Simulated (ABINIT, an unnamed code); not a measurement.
# Cs2LiGaF6 (P-3m1): one start, several treatments of the self-energy, part 2 of 2

How much does the gap of Cs2LiGaF6 (P-3m1) depend on the approximation to the self-energy?

ABINIT 10.8.3; LDA and many-body steps on it, plane waves. Known limits of the many-body steps: not at the basis limit; no spin-orbit coupling; coarse k mesh.

So far. Step 5 (G0W0, Engel-Farid plasmon pole): Against G0W0 in ABINIT (3×3×2 mesh, 151 bands, screening to 141.5 eV, Godby-Needs plasmon pole), the gap moves by +0.009 eV. Step 6 (G0W0, von der Linden-Horsch plasmon pole): Against G0W0 in ABINIT (3×3×2 mesh, 151 bands, screening to 141.5 eV, Godby-Needs plasmon pole), the gap moves by +0.283 eV.

### 7. One-shot Hartree-Fock

This step: one-shot Hartree-Fock on LDA, plane waves, norm-conserving pseudopotentials.

File run.abi:

```
acell 3*1.0 Angstrom
rprim 
  6.248999999972 0.000000000007 0.000000000000
  -3.124499999992 5.411792748221 0.000000000000
  0.000000000000 0.000000000000 5.086000000000
ntypat 4
znucl 55 3 31 9
natom 10
typat 1 1 2 3 4 4 4 4 4 4
xred 
  0.333333333333 0.666666666667 0.269900000000
  0.666666666667 0.333333333333 0.730100000000
  0.000000000000 0.000000000000 0.500000000000
  0.000000000000 0.000000000000 0.000000000000
  0.139000000000 0.278000000000 0.761800000000
  0.722000000000 0.861000000000 0.761800000000
  0.139000000000 0.861000000000 0.761800000000
  0.278000000000 0.139000000000 0.238200000000
  0.861000000000 0.722000000000 0.238200000000
  0.861000000000 0.139000000000 0.238200000000
pp_dirpath "pseudos"
pseudos "Cs.upf, Li.upf, Ga.upf, F.upf"
ecut 45
ngkpt 3 3 2
nshiftk 1
shiftk 0 0 0
kptopt 1
chksymbreak 0
istwfk *1
occopt 1
irdwfk 1
optdriver 4
nband 46
gwcalctyp 5
ecutsigx 45
symsigma 1
nkptgw 1
kptgw 
  0.0000000000 0.0000000000 0.0000000000
bdgw 
  40 44
ixc_sigma 40
fftgw 31
indata_prefix "in"
outdata_prefix "out"
tmpdata_prefix "tmp"
```

Run with:

```
OMP_NUM_THREADS=1 mpirun -n 4 abinit run.abi > log
```

Numbers of over 12 decimals in the logs are rounded to 6 here.

What it wrote:

```text
.Version 10.8.3 of ABINIT. v10.8.2 released Aug 2026.

 Symmetries : space group P-3 m 1 (#164); Bravais hP (primitive hexag.)
[... echo of the input left out ...]
== DATASET  1 ==================================================================
-   mpi_nproc: 4, omp_nthreads: 1 (-1 if OMP is not activated)

--- !DatasetInfo
iteration_state: {dtset: 1, }
dimensions: {natom: 10, nkpt: 6, mband: 46, nsppol: 1, nspinor: 1, nspden: 1, mpw: 16782, }
cutoff_energies: {ecut:  45.0, pawecutdg:  -1.0, }
[...]
42  -0.612 -22.365 -30.250   0.000   1.000   0.000 -30.250  -7.885  -8.497
       43   5.381 -12.794  -7.850   0.000   1.000   0.000  -7.850   4.944  10.325
       44   7.752  -8.880  -4.161   0.000   1.000   0.000  -4.161   4.719  12.470

== END DATASET(S) ==============================================================
================================================================================

 -outvars: echo values of variables after computation  --------
           etotal      0.0000000000E+00
            nband          46
             nkpt           6
          spgroup         164
 [... the other variables as echoed above ...]

 Calculation completed.
```

This step gave:

| Quantity | Value |
| --- | --- |
| quasiparticle gap on the points computed | 18.82 eV |
| starting gap on the mesh | 5.993 eV |
| k of the valence top | 0, 0, 0 |
| k of the conduction bottom | 0, 0, 0 |
| least direct quasiparticle gap on the computed points | 18.82 eV |

Against G0W0 in ABINIT (3×3×2 mesh, 151 bands, screening to 141.5 eV, Godby-Needs plasmon pole), the gap moves by +8.746 eV.

### 8. Screening, 3×3×2 mesh, 151 bands, screening to 141.5 eV

This step: RPA screening on LDA, plane waves, norm-conserving pseudopotentials.

run.abi, as its differences from that of step 7:

```diff
@@ -31,14 +31,14 @@
 irdwfk 1
-optdriver 4
-nband 46
-gwcalctyp 5
-ecutsigx 45
-symsigma 1
-nkptgw 1
-kptgw 
-  0.0000000000 0.0000000000 0.0000000000
-bdgw 
-  40 44
-ixc_sigma 40
-fftgw 31
+optdriver 3
+nband 151
+ecuteps 5.2
+inclvkb 2
+awtr 1
+symchi 1
+gwcalctyp 2
+nfreqre 16
+freqremax 40 eV
+nfreqim 8
+spmeth 1
+nomegasf 120
 indata_prefix "in"
```

What it wrote:

```text
.Version 10.8.3 of ABINIT. v10.8.2 released Aug 2026.

 Symmetries : space group P-3 m 1 (#164); Bravais hP (primitive hexag.)
[... echo of the input left out ...]
== DATASET  1 ==================================================================
-   mpi_nproc: 4, omp_nthreads: 1 (-1 if OMP is not activated)

--- !DatasetInfo
iteration_state: {dtset: 1, }
dimensions: {natom: 10, nkpt: 6, mband: 151, nsppol: 1, nspinor: 1, nspden: 1, mpw: 16782, }
cutoff_energies: {ecut:  45.0, pawecutdg:  -1.0, }
electrons: {nelect:   8.40000000E+01, charge:   0.00000000E+00, occopt:   1.00000000E+00, tsmear:   1.00000000E-02, }

 SCREENING: Calculation of the susceptibility and dielectric matrices

 Based on a program developped by R.W. Godby, V. Olevano, G. Onida, and L. Reining.
 Incorporated in ABINIT by V. Olevano, G.-M. Rignanese, and M. Torrent.
.Using double precision arithmetic ; gwpc =  8

[... cell and pseudopotentials left out ...]
--------------------------------------------------------------------------------

 ==== K-mesh for the wavefunctions ====
 Number of points in the irreducible wedge :     6
[... list of points left out ...]
 Together with 12 symmetry operations and time-reversal symmetry
 yields    18 points in the full Brillouin Zone.

 ==== Q-mesh for the screening function ====
 Number of points in the irreducible wedge :     6
[... list of points left out ...]
 Together with 12 symmetry operations and time-reversal symmetry
 yields    18 points in the full Brillouin Zone.

 setmesh: FFT mesh size selected  =    45x   45x   40
          total number of points  =        81000

 vcoul_init : cutoff-mode = AUXILIARY_FUNCTION
 q-points for optical limit:   1
     1)      0.000010    0.000020    0.000030

- screening: taking advantage of time-reversal symmetry
- Maximum band index for partially occupied states nbvw = 42
- Remaining bands to be divided among processors   nbcw = 109
- Number of bands treated by each node ~27

 Number of electrons calculated from density =   84.0000; Expected =   84.0000
 average of density, n =  0.072369
 r_s =    1.4886
 omega_plasma =   25.9497 [eV]

 calculating chi0 at frequencies [eV] :
  1    0.000000E+00    0.000000E+00
  2    2.666667E+00    0.000000E+00
  3    5.333333E+00    0.000000E+00
[...]
23    0.000000E+00    6.608946E+01
 24    0.000000E+00    9.305468E+01

--------------------------------------------------------------------------------
  q-point number  1        q = ( 0.000000, 0.000000, 0.000000) [r.l.u.]
--------------------------------------------------------------------------------
[... chi0 elements left out ...]
  [... further frequencies ...]

 No. of calculated frequencies >  15, stop printing
 For q-point:  0.000010 0.000020 0.000030
  dielectric constant =   2.1958
  dielectric constant without local fields =   2.4701

  Average fulfillment of the sum rule on Im[epsilon] for q-point    1 :     35.05  [%]
[... wings left out ...]
  q-point number  2        q = ( 0.333333, 0.000000, 0.000000) [r.l.u.]
--------------------------------------------------------------------------------
[... chi0 elements left out ...]
  [... further frequencies ...]

 No. of calculated frequencies >  15, stop printing
  Average fulfillment of the sum rule on Im[epsilon] for q-point    2 :     41.79  [%]

 [... 4 further q-points ...]
```

This step gave:

* ε∞ with local fields, on this mesh, along the program's q direction: 2.196
* the same without local fields: 2.470
* plasma frequency: 25.95 eV
* plane waves in the screening matrix: 645

### 9. G0W0, contour deformation

This step: G0W0 on LDA, plane waves, norm-conserving pseudopotentials.

run.abi, as its differences from that of step 8:

```diff
@@ -31,14 +31,15 @@
 irdwfk 1
-optdriver 3
+optdriver 4
 nband 151
+gwcalctyp 2
+ecutsigx 45
+symsigma 1
+nkptgw 1
+kptgw 
+  0.0000000000 0.0000000000 0.0000000000
+bdgw 
+  40 44
 ecuteps 5.2
-inclvkb 2
-awtr 1
-symchi 1
-gwcalctyp 2
-nfreqre 16
-freqremax 40 eV
-nfreqim 8
-spmeth 1
-nomegasf 120
+irdscr 1
+gwmem 01
 indata_prefix "in"
```

What it wrote:

```text
.Version 10.8.3 of ABINIT. v10.8.2 released Aug 2026.

 Symmetries : space group P-3 m 1 (#164); Bravais hP (primitive hexag.)
[... echo of the input left out ...]
== DATASET  1 ==================================================================
-   mpi_nproc: 4, omp_nthreads: 1 (-1 if OMP is not activated)

--- !DatasetInfo
iteration_state: {dtset: 1, }
dimensions: {natom: 10, nkpt: 6, mband: 151, nsppol: 1, nspinor: 1, nspden: 1, mpw: 16782, }
cutoff_energies: {ecut:  45.0, pawecutdg:  -1.0, }
[...]
41  -0.751 -22.267 -30.024   5.459   0.782  -0.279 -24.064  -1.797  -2.548
[...]
44   7.752  -8.880  -4.161  -2.571   0.880  -0.136  -6.990   1.889   9.641
       44   0.000   0.000   0.000  -0.000   0.000   0.000  -0.000  -0.000  -0.000

== END DATASET(S) ==============================================================
================================================================================

 -outvars: echo values of variables after computation  --------
           etotal      0.0000000000E+00
            nband         151
             nkpt           6
          spgroup         164
 [... the other variables as echoed above ...]

 Calculation completed.
```

This step gave:

| Quantity | Value |
| --- | --- |
| G0W0 gap on the points computed | 10.03 eV |
| starting gap on the mesh | 5.993 eV |
| k of the valence top | 0, 0, 0 |
| k of the conduction bottom | 0, 0, 0 |
| least direct G0W0 gap on the computed points | 10.03 eV |

Against G0W0 in ABINIT (3×3×2 mesh, 151 bands, screening to 141.5 eV, Godby-Needs plasmon pole), the gap moves by −0.045 eV.

### 10. The runs together

```
                                     run   mesh  bands  screening cutoff (eV)  DFT gap (eV)  gap on the mesh (eV)  direct (eV)  ε∞ used
          G0W0, Godby-Needs plasmon pole  3×3×2    151                  141.5         5.993                10.076       10.076     2.19
          G0W0, Engel-Farid plasmon pole  3×3×2    151                  141.5         5.993                10.085       10.085     2.19
G0W0, von der Linden-Horsch plasmon pole  3×3×2    151                  141.5         5.993                10.359       10.359     2.19
                   one-shot Hartree-Fock  3×3×2      -                      -         5.993                18.822       18.822        -
               G0W0, contour deformation  3×3×2    151                  141.5         5.993                10.031       10.031     2.20
```

### 11. Results

```
G0W0, Godby-Needs plasmon pole           : 10.076 eV
G0W0, Engel-Farid plasmon pole           : 10.085 eV
G0W0, von der Linden-Horsch plasmon pole : 10.359 eV
one-shot Hartree-Fock                    : 18.822 eV
G0W0, contour deformation                : 10.031 eV
known limits                             : not at the basis limit; no spin-orbit coupling; coarse k mesh
```

What this shows: G0W0, Engel-Farid plasmon pole: +0.009 eV against G0W0, Godby-Needs plasmon pole. G0W0, von der Linden-Horsch plasmon pole: +0.283 eV against G0W0, Godby-Needs plasmon pole. One-shot Hartree-Fock: +8.746 eV against G0W0, Godby-Needs plasmon pole. G0W0, contour deformation: −0.045 eV against G0W0, Godby-Needs plasmon pole. Bare exchange alone opens the gap to 18.82 eV; against G0W0, correlation takes back 8.75 eV. Bands and cutoff are finite, so the gap is not at the basis limit. The miss can reach some tenths of an eV and take either sign; the mesh is an error of its own. In the G0W0 runs levels were corrected at 1 k point alone, so a gap called «on the mesh» is the least over those, and an edge elsewhere would be missed. The 3×3×2 mesh is coarse for this cell, which bears on the long-range parts of exchange and screening. The many-body steps are scalar-relativistic: spin-orbit coupling is not in them.

[Paths, hosts, dates, memory and timing lines, banners, echoed tables and standing remarks are left out of the program output.]

[Logs are printed without paths, hosts, clocks, repeated set-up lines and the standing remarks that a program may print on its own settings, such as how far it seeks lower states.]

[Runs of the session that timed out or met a known fault of the program may be left out.]

[Hosts, paths, dates, database ids (printed as entryN), source tags and the programs' standing remarks are cut or masked in the printed files.]

[G0W0 gaps are taken among the corrected bands and points alone; a level outside them can change the order at an edge.]

[Where the unnamed code stands beside ABINIT at settings called matched, ABINIT's density can come from a denser mesh and the files from another edition; pairs whose starting gaps differed by over 0.03 eV were left out, so agreement reads better than it is.]
